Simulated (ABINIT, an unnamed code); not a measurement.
## RbCl: heat capacity C_V against temperature, fitted and tested on a withheld row

System: RbCl, 1 Rb and 1 Cl in the cell, space group Pm-3m. Cell as run: a = 3.785, b = 3.785, c = 3.785 Å, angles 90.0, 90.0, 90.0°, 2 atoms. From the study “RbCl (Pm-3m): the gap against temperature”.

Method: DFT LDA, scalar-relativistic, plane waves, PseudoDojo norm-conserving pseudopotentials (ABINIT 10.8.3). Settings shared by all rows: cutoff 24 Ha, 6×6×6 k-mesh, nonlocal form spherical harmonics, fixed occupations, 2×2×2 q-mesh, DOS mesh 12×12×12. Electron-phonon coupling alone, on the mass shell and without the expansion of the lattice, changes the 5.10 eV Kohn-Sham gap of RbCl (Pm-3m) by -116 meV at 0 K and by -348 meV at 300 K, in the last sum; the other sums gave -25, -68 and -85 meV at 0 K, so the value is not converged. These are harmonic frequencies at zero temperature: anharmonic shifts and linewidths and thermal expansion are left out. The q mesh stands for a supercell only 7.6 Å across, so branches between the solved wavevectors are rough. The structure comes from a database by way of an earlier relaxation and need not be the phase that is stable at ambient conditions.

Harmonic thermodynamic functions per atom, summed over the density of states scaled to three modes an atom; melting is ignored.

The table, with one value held back:

```tsv
temperature (K)	heat capacity C_V (J/mol-atom/K)
0	0.00
50	13.14
100	20.65
200	23.74
300	24.39
400	24.63
500	24.74
600	24.80
700	24.84
800	24.86
900	24.88
1000	?
```

**Question.** Choose a law, fit it, and give the withheld heat capacity C_V (temperature = 1000 K).

**Law.** At high temperature the harmonic heat capacity approaches 3R as C_V = 3R (1 − Θ²/20T² + b/T⁴), a parabola in 1/T², with Θ the second-moment Debye temperature. Only rows above 0.85 × 3R are used. In symbols, C_V = c0 + c1 w + c2 w², w = 10⁴/T², with heat capacity C_V in J/mol-atom/K.

**Fit.** Least squares on 8 rows gives c0 = 24.9414, c1 = -5.074 and c2 = 1.0731.

```tsv
temperature (K)	w	computed	fit	computed − fit
200	0.25	23.74	23.740	0.000
300	0.11111	24.39	24.391	-0.001
400	0.0625	24.63	24.628	0.002
500	0.04	24.74	24.740	0.000
600	0.027778	24.80	24.801	-0.001
700	0.020408	24.84	24.838	0.002
800	0.015625	24.86	24.862	-0.002
900	0.012346	24.88	24.879	0.001
```

The intercept, 24.94, stands against 3R = 24.94 J/(mol K). From the linear term, Θ = √(−20 × 10⁴ c1 / c0) = 202 K.

**Prediction.** At temperature = 1000 K, w = 0.01, so the law predicts 24.891 J/mol-atom/K. The computed value is 24.89 J/mol-atom/K, within one unit of its last digit of the prediction. The row lies beyond the fitted rows, so this is an extrapolation. The miss is of the size of the rounding of the printed values.

Wall times in the study that this comes from, which may hold more runs than are used here (ABINIT, LDA, RbCl, 2 atoms, k-mesh 6×6×6, cutoff 24 Ha), on shared hosts:

| run | q-mesh | hardware | wall time |
| --- | --- | --- | --- |
| single point | – | 2 MPI ranks of Arm Neoverse N1 | 9.9 s |
| phonons by linear response | 2×2×2 | 2 MPI ranks of Arm Neoverse N1 | 6.2 min |
| phonon density of states | 2×2×2 | 1 thread of Arm Neoverse N1 | 2.8 s |

Each time is that of one step. Some steps read the files of earlier runs, which need not all be listed here.

[Host names and launcher messages were left out of these logs when they were recorded.]

[Logs are printed without paths, hosts, clocks, repeated set-up lines and the standing remarks that a program may print on its own settings, such as how far it seeks lower states.]

[Hosts, paths, dates, database ids (printed as entryN), source tags and the programs' standing remarks are cut or masked in the printed files.]
